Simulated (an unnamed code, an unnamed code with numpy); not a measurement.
# Calculated records

```
! title: Carriers in MoS2
! method: DFT PBEsol, scalar-relativistic, plane waves, PAW; PAW set soft_1
! program: the unnamed code and the unnamed code with numpy post-processing
! settings of one run: cutoff 420 eV, 9×9×9 k-mesh, fixed occupations, PAW set soft 1
! cost: 7 runs, 21 s in all on 8 threads of Arm Neoverse V2, shared host (the runs of this entry)
! notes: Semilocal functionals usually give gaps that are too small, and light masses that are too light along with them. Spin–orbit coupling is left out, which can shift and split bands of the heavier elements. If the crystal is layered, the relaxed spacing and all that follows from it lack the dispersion forces that bind the layers.
! gap: 0.988 eV, indirect
! valence-band maximum: T
! conduction-band minimum: k = (0, 0.18, -0.18)
! electron masses (mₑ): 0.538, 0.609, 0.792
! electron valleys: 6
! hole masses (mₑ): 0.818, 0.847, 0.847
! Seebeck coefficient at 300 K, n-type 1e19 cm⁻³ (x, y, z): -395, -395, -395 µV/K
! Seebeck coefficient at 300 K, p-type 1e19 cm⁻³ (x, y, z): 277, 277, 275 µV/K
CELL_PARAMETERS angstrom
1.57160 0.90736 6.28217
-1.57160 0.90736 6.28217
0.00000 -1.81472 6.28217
ATOMIC_POSITIONS crystal
Mo 0.00010 0.00010 0.00010
S 0.25077 0.25077 0.25077
S 0.41612 0.41612 0.41612
```

[Launcher and loader lines and one remark on files are left out of these logs.]

[Logs are printed without paths, hosts, clocks, repeated set-up lines and the standing remarks that a program may print on its own settings, such as how far it seeks lower states.]

[Hosts, paths, dates, database ids (printed as entryN), source tags and the programs' standing remarks are cut or masked in the printed files.]
